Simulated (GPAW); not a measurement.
# How K2S absorbs and reflects light

Aim: the dielectric function of K2S, and the optical constants that follow from it.

Calculated with GPAW 26.7.0; DFT, PBE, plane-wave PAW (GPAW data sets), scalar-relativistic, RPA, optical limit.

**1. The starting structure**

It takes space group Fm-3m (No. 225, cubic). Conventional cell: a = 7.391 Å, b = 7.391 Å, c = 7.391 Å, α = 90.00°, β = 90.00°, γ = 90.00°. Nearest to K lie 4 S at 3.20 Å. Nearest to S lie 8 K at 3.20 Å. Farther neighbours and most contacts between anions are not listed.

**2. Ground state**

The self-consistent density comes first; it also tells whether there is a gap, which decides the occupations and the need for a Drude term.

This step: DFT, PBE, plane-wave PAW (GPAW data sets), scalar-relativistic, ground state (GPAW 26.7.0).

The input, gs.py:

```python
from ase import Atoms
from ase.dft.bandgap import bandgap
from gpaw import GPAW, PW, FermiDirac

atoms = Atoms(['K', 'K', 'S'],
              cell=[[0.000000000000, 3.695500000000, 3.695500000000],
                    [3.695500000000, 0.000000000000, 3.695500000000],
                    [3.695500000000, 3.695500000000, 0.000000000000]],
              scaled_positions=[[0.750000000000, 0.750000000000, 0.750000000000],
                                [0.250000000000, 0.250000000000, 0.250000000000],
                                [0.000000000000, 0.000000000000, 0.000000000000]],
              pbc=[True, True, True])
atoms.calc = GPAW(mode=PW(500), xc='PBE', kpts={'size': (5, 5, 5), 'gamma': True},
                  occupations=FermiDirac(0.05), maxiter=150, txt='gs.txt')
print('energy (eV)', atoms.get_potential_energy())
print('Fermi level (eV)', atoms.calc.get_fermi_level())
print('valence electrons', atoms.calc.get_number_of_electrons())
print('gap (eV)', bandgap(atoms.calc, output=None)[0])
print('direct gap (eV)', bandgap(atoms.calc, direct=True, output=None)[0])
atoms.calc.write('gs.gpw')
```

The run is started by

```sh
$ OMP_NUM_THREADS=1 python gs.py
```

Numbers of over 12 decimals in the logs are rounded to 6 here.

The program printed:

```text
__  _  _
 | _ |_)|_||  |
 |__||  | ||/\| - 26.7.0

Versions:
  Python: 3.12.14
  ASE:    3.29.0
  Numpy:  2.5.5
  Scipy:  1.18.1
  Libxc:  7.0.0

Input parameters:
  mode=PW(ecut=500.0),
  kpts=MonkhorstPack(size=(5, 5, 5), gamma=True),
  maxiter=150,
  occupations=Occupations(name='fermi-dirac', width=0.05, fixmagmom=False),
  xc=XC(name='PBE')

Diagonalizing LCAO Hamiltonian
Converting LCAO to pw mode

                        K

             K

       S

Atoms  # Å, Bohr magnetons
|   | symbol |        x |        y |        z |    initial magnetic moments |
| 0 |      K | 5.543250 | 5.543250 | 5.543250 | ( 0.0000,  0.0000,  0.0000) |
| 1 |      K | 1.847750 | 1.847750 | 1.847750 | ( 0.0000,  0.0000,  0.0000) |
| 2 |      S | 0.000000 | 0.000000 | 0.000000 | ( 0.0000,  0.0000,  0.0000) |

Unit cell  # Å
| periodic |        x |        y |        z |  lengths |    angles |
|      yes | 0.000000 | 3.695500 | 3.695500 | 5.226226 | 60.000000 |
|      yes | 3.695500 | 0.000000 | 3.695500 | 5.226226 | 60.000000 |
|      yes | 3.695500 | 3.695500 | 0.000000 | 5.226226 | 60.000000 |

Number of symmetries: 48
Symmetry operations  # r_c * U_cc + t_c -> r_c
|    | kind |            matrix            |
|  0 |  σ   |  1, 0, 0,  1, 0,-1,  1,-1, 0 |
|  1 |  C2  |  1, 0, 0,  1,-1, 0,  1, 0,-1 |
|  2 |  E   |  1, 0, 0,  0, 1, 0,  0, 0, 1 |
|  3 |  σ   |  1, 0, 0,  0, 0, 1,  0, 1, 0 |
|  4 |  C4  |  1, 0,-1,  1, 0, 0,  1,-1, 0 |
|  5 |  S6  |  1, 0,-1,  1,-1, 0,  1, 0, 0 |
|  6 |  σ   |  1, 0,-1,  0, 1,-1,  0, 0,-1 |
|  7 |  C3  |  1, 0,-1,  0, 0,-1,  0, 1,-1 |
|  8 |  S6  |  1,-1, 0,  1, 0, 0,  1, 0,-1 |
|  9 |  C4  |  1,-1, 0,  1, 0,-1,  1, 0, 0 |
| 10 |  C3  |  1,-1, 0,  0,-1, 1,  0,-1, 0 |
| 11 |  σ   |  1,-1, 0,  0,-1, 0,  0,-1, 1 |
| 12 |  σ   |  0, 1, 0,  1, 0, 0,  0, 0, 1 |
| 13 |  C4  |  0, 1, 0,  0, 1,-1, -1, 1, 0 |
| 14 |  C3  |  0, 1, 0,  0, 0, 1,  1, 0, 0 |
| 15 |  S6  |  0, 1, 0, -1, 1, 0,  0, 1,-1 |
| 16 |  C2  |  0, 1,-1,  1, 0,-1,  0, 0,-1 |
| 17 |  σ   |  0, 1,-1,  0, 1, 0, -1, 1, 0 |
| 18 |  S4  |  0, 1,-1,  0, 0,-1,  1, 0,-1 |
| 19 |  C4  |  0, 1,-1, -1, 1, 0,  0, 1, 0 |
| 20 |  C3  |  0, 0, 1,  1, 0, 0,  0, 1, 0 |
| 21 |  σ   |  0, 0, 1,  0, 1, 0,  1, 0, 0 |
| 22 |  S6  |  0, 0, 1,  0,-1, 1, -1, 0, 1 |
| 23 |  C4  |  0, 0, 1, -1, 0, 1,  0,-1, 1 |
| 24 |  S4  |  0, 0,-1,  1, 0,-1,  0, 1,-1 |
| 25 |  C3  |  0, 0,-1,  0, 1,-1,  1, 0,-1 |
| 26 |  C2  |  0, 0,-1,  0,-1, 0, -1, 0, 0 |
| 27 |  S6  |  0, 0,-1, -1, 0, 0,  0,-1, 0 |
| 28 |  S4  |  0,-1, 1,  1,-1, 0,  0,-1, 0 |
| 29 |  C4  |  0,-1, 1,  0, 0, 1, -1, 0, 1 |
| 30 |  C2  |  0,-1, 1,  0,-1, 0,  1,-1, 0 |
| 31 |  σ   |  0,-1, 1, -1, 0, 1,  0, 0, 1 |
| 32 |  C3  |  0,-1, 0,  1,-1, 0,  0,-1, 1 |
| 33 |  S6  |  0,-1, 0,  0, 0,-1, -1, 0, 0 |
| 34 |  S4  |  0,-1, 0,  0,-1, 1,  1,-1, 0 |
| 35 |  C2  |  0,-1, 0, -1, 0, 0,  0, 0,-1 |
| 36 |  C2  | -1, 1, 0,  0, 1, 0,  0, 1,-1 |
| 37 |  S6  | -1, 1, 0,  0, 1,-1,  0, 1, 0 |
| 38 |  S4  | -1, 1, 0, -1, 0, 1, -1, 0, 0 |
| 39 |  C3  | -1, 1, 0, -1, 0, 0, -1, 0, 1 |
| 40 |  S6  | -1, 0, 1,  0, 0, 1,  0,-1, 1 |
| 41 |  C2  | -1, 0, 1,  0,-1, 1,  0, 0, 1 |
| 42 |  C3  | -1, 0, 1, -1, 1, 0, -1, 0, 0 |
| 43 |  S4  | -1, 0, 1, -1, 0, 0, -1, 1, 0 |
| 44 |  C2  | -1, 0, 0,  0, 0,-1,  0,-1, 0 |
| 45 |  i   | -1, 0, 0,  0,-1, 0,  0, 0,-1 |
| 46 |  σ   | -1, 0, 0, -1, 1, 0, -1, 0, 1 |
| 47 |  C2  | -1, 0, 0, -1, 0, 1, -1, 1, 0 |

BZ-sampling:
  Number of BZ points: 125
  Number of IBZ points: 10

  Monkhorst-Pack size: [5, 5, 5]
  Monkhorst-Pack shift: [0, 0, 0]

K-points  # in reciprocal-cell coordinates
|   |                                coordinates |     weight |
| 0 | (  0.00000000,   0.00000000,   0.00000000) | 0.00800000 |
| 1 | (  0.20000000,   0.20000000,   0.00000000) | 0.04800000 |
| 2 | (  0.20000000,   0.20000000,   0.20000000) | 0.06400000 |
| 3 | (  0.40000000,   0.20000000,  -0.20000000) | 0.19200000 |
| 4 | (  0.40000000,   0.20000000,   0.20000000) | 0.09600000 |
| 5 | (  0.40000000,   0.40000000,  -0.40000000) | 0.19200000 |
| 6 | (  0.40000000,   0.40000000,  -0.20000000) | 0.09600000 |
| 7 | (  0.40000000,   0.40000000,   0.00000000) | 0.04800000 |
| 8 | (  0.40000000,   0.40000000,   0.20000000) | 0.19200000 |
| 9 | (  0.40000000,   0.40000000,   0.40000000) | 0.06400000 |

Plane wave coefficients: 2637
Cutoff: 500.0 eV

Spin-components: 1 (collinear spins)
Bands:           14
Projectors:      15
Spin-degeneracy: 2
Datatype:        complex128

Parallelization:
  kpt:    1
  domain: 1
  band:   1

Density:
  Valence electrons: 24.0
  Components: 1
  Grid points: [27 27 27]
  Charge: 0.0  # |e|

Potential:
  Grid points: [27 27 27]

species:
  K:
    name:    Potassium
    id:
    Z:       19.0
    valence: 9
    core:    10
    charge:  0.0  # [|e|]
    compensation charges:
      type: gauss
      rc: 0.35  # [Å]
      lmax: 2
    cutoffs:
      filter: 1.91  # [Å]
      core: 1.27  # [Å]
    projectors
    | kind |    occ | energy [eV] | rcut [Å] |
    |   3s |  2.000 |     -35.338 |    1.122 |
    |   4s |  1.000 |      -2.319 |    1.122 |
    |   3p |  6.000 |     -18.813 |    1.106 |
    |    p |        |       8.398 |    1.106 |
    |    d |        |       0.000 |    0.937 |

    Using partial waves for K as LCAO basis

  S:
    name:    Sulfur
    id:
    Z:       16.0
    valence: 6
    core:    10
    charge:  0.0  # [|e|]
    compensation charges:
      type: gauss
      rc: 0.24  # [Å]
      lmax: 2
    cutoffs:
      filter: 1.77  # [Å]
      core: 1.66  # [Å]
    projectors
    | kind |    occ | energy [eV] | rcut [Å] |
    |   3s |  2.000 |     -17.254 |    0.974 |
    |   3p |  4.000 |      -7.008 |    0.979 |
    |    s |        |       9.957 |    0.974 |
    |    p |        |      20.203 |    0.979 |
    |    d |        |       0.000 |    0.900 |

    Using partial waves for S as LCAO basis

Reference energy: -43622.126334  # eV

eigensolver:
  PPCG
  Converge bands: occupied
  niter=2

density mixing:
  MSR1-Mixer
  Pratt-step length: 0.05
  Maximum mixing coefficient: 0.75
  Old densities: 10
  SVD Regularization: 0.005
  Good broyden scale: 1.0
  Trust region scale: 1.0
  Backstep threshold: 4.0
  History deletion threshold: 6.0
  Fourier metric: weight=20.0, sigma=0.015

occupation numbers:
  Fermi-Dirac:
    width: 0.0500  # eV

poisson solver:
  ecut: 4000.0  # eV

xc functional:
  name: PBE with 2 nearest neighbor stencil

convergence criteria:
- Maximum [total energy] change in last 3 cyles: 0.0005 eV / valence electron
- Maximum integral of absolute [dens]ity change: 0.0001 electrons / valence electron
- Maximum integral of absolute [eigenst]ate change: 4e-08 eV^2 / valence electron
maximum number of iterations: 150

SCF iterations
|iter     |      energy | eigst |  dens |
|iter:   1||  -11.056044 | -0.11 |       |
|iter:   2||  -10.762156 | -2.01 | -1.06 |
|iter:   3||   -9.766110 | -0.86 | -1.10 |
|iter:   4||   -9.751051 | -2.21 | -1.52 |
|iter:   5||   -9.754878 | -3.06 | -1.85 |
|iter:   6||   -9.755732c| -4.28 | -2.41 |
|iter:   7||   -9.755816c| -5.22 | -3.18 |
|iter:   8||   -9.755826c| -6.29 | -3.61 |
|iter:   9||   -9.755826c| -7.61c| -4.44c|

Converged in 9 steps
SCF loop duration: 5.635 s (0.626 s/step)
Energy contributions relative to reference atoms: (reference = -43622.126334)

Energy contributions:
  Kinetic:           2.215218
  Coulomb:           0.481947
  Zero:             -1.252336
  External:          0.000000
  Xc:              -11.200656
  Entropy:          -0.000000
  Spinorbit:         0.000000
  ----------------------------
  Free energy:      -9.755826
  Extrapolated:     -9.755826

dipole moment: (-23.677156, -23.677156, -23.677156)  # |e|*Ang

Fermi level: 2.719
Eigenvalues  # (at kpt = [0.000, 0.000, 0.000])
| band index |      eig [eV] | occ [0-2] |
|          0 |       -27.760 |     2.000 |
|        ... |               |           |
|          4 |       -11.388 |     2.000 |
|          5 |       -11.149 |     2.000 |
|          6 |       -11.149 |     2.000 |
|          7 |       -11.149 |     2.000 |
|          8 |        -8.198 |     2.000 |
|          9 |         1.224 |     2.000 |
|         10 |         1.224 |     2.000 |
|         11 |         1.224 |     2.000 |
|         12 |         3.819 |     0.000 |
|         13 |         8.889 |     0.000 |

Gap: 2.407 eV
Transition (v -> c):
  (s=0, k=6, n=11, [0.40, 0.40, -0.20]) -> (s=0, k=0, n=12, [0.00, 0.00, 0.00])
Direct/indirect transitions are different
Direct gap: 2.595 eV
Transition at: (s=0, k=0, n=11, [0.00, 0.00, 0.00])

--- standard output ---
energy (eV) -9.755826
Fermi level (eV) 2.718549
valence electrons 24.0
gap (eV) 2.407495
direct gap (eV) 2.595035
```

It took 6.9 s on 1 thread of Arm Neoverse V2, shared host; peak memory 0.15 GiB.

This step gave:

```
energy                 : -9.756 eV
Fermi energy           : 2.719 eV
gap on the k-mesh      : 2.407 eV
direct gap on the mesh : 2.595 eV
electrons              : 24
```

There is a gap, 2.41 eV on this mesh (points off the mesh can give less), so no carriers' term is needed.

**3. Bands for the response**

At the fixed density, many empty bands are solved on the mesh of the response, since the spectrum sums over them.

This step: DFT, PBE, plane-wave PAW (GPAW data sets), scalar-relativistic, bands at fixed density (GPAW 26.7.0).

The input, nscf.py:

```python
from ase.dft.bandgap import bandgap
from gpaw import GPAW, FermiDirac

calc = GPAW('gs.gpw').fixed_density(kpts={'size': (8, 8, 8), 'gamma': True}, nbands=66, convergence={'bands': 60},
                                    occupations=FermiDirac(0.001), txt='nscf.txt')
print('gap (eV)', bandgap(calc, output=None)[0])
print('direct gap (eV)', bandgap(calc, direct=True, output=None)[0])
print('top band over the Fermi level (eV)', min(calc.get_eigenvalues(kpt=k)[59] for k in range(len(calc.get_ibz_k_points()))) - calc.get_fermi_level())
calc.write('full.gpw', mode='all')
```

The run is started by

```sh
$ OMP_NUM_THREADS=1 python nscf.py
```

The program printed:

```text
Diagonalizing LCAO Hamiltonian
Converting LCAO to pw mode
convergence criteria:
- Maximum integral of absolute [eigenst]ate change: 4e-08 eV^2 / valence electron
maximum number of iterations: 150

SCF iterations
|iter     |      energy | eigst |  dens |
|iter:   1||             | +3.81 |       |
|iter:   2||             | +2.54 |       |
|iter:   3||             | +1.37 |       |
|iter:   4||             | +0.04 |       |
|iter:   5||             | -0.90 |       |
|iter:   6||             | -1.88 |       |
|iter:   7||             | -2.65 |       |
|iter:   8||             | -3.58 |       |
|iter:   9||             | -4.35 |       |
|iter:  10||             | -5.24 |       |
|iter:  11||             | -6.00 |       |
|iter:  12||             | -6.71 |       |
|iter:  13||             | -7.13 |       |
|iter:  14||             | -7.40c|       |
SCF steps: 14
  __  _  _
 | _ |_)|_||  |
 |__||  | ||/\| - 26.7.0

Versions:
  Python: 3.12.14
  ASE:    3.29.0
  Numpy:  2.5.5
  Scipy:  1.18.1
  Libxc:  7.0.0

Input parameters:
  mode=PW(ecut=500.0),
  convergence={'bands': 60},
  gpts=array([27, 27, 27]),
  kpts=MonkhorstPack(size=(8, 8, 8), gamma=True),
  maxiter=150,
  nbands=66,
  occupations=Occupations(name='fermi-dirac', width=0.001, fixmagmom=False),
  parallel={},
  xc=XC(name='PBE')

--- standard output ---
gap (eV) 2.398175
direct gap (eV) 2.595035
top band over the Fermi level (eV) 26.309690
```

Run time: 1.8 min. Hardware: 1 thread; peak memory 0.25 GiB.

Read-outs, printed or worked out from the files:

- gap on the k-mesh: 2.398 eV

(Part 1 of 2 ends here.)

[Machine, clock and banner lines and Python warnings are left out of the logs.]

[Logs are printed without paths, hosts, clocks, repeated set-up lines and the standing remarks that a program may print on its own settings, such as how far it seeks lower states.]

[Hosts, paths, dates, database ids (printed as entryN), source tags and the programs' standing remarks are cut or masked in the printed files.]
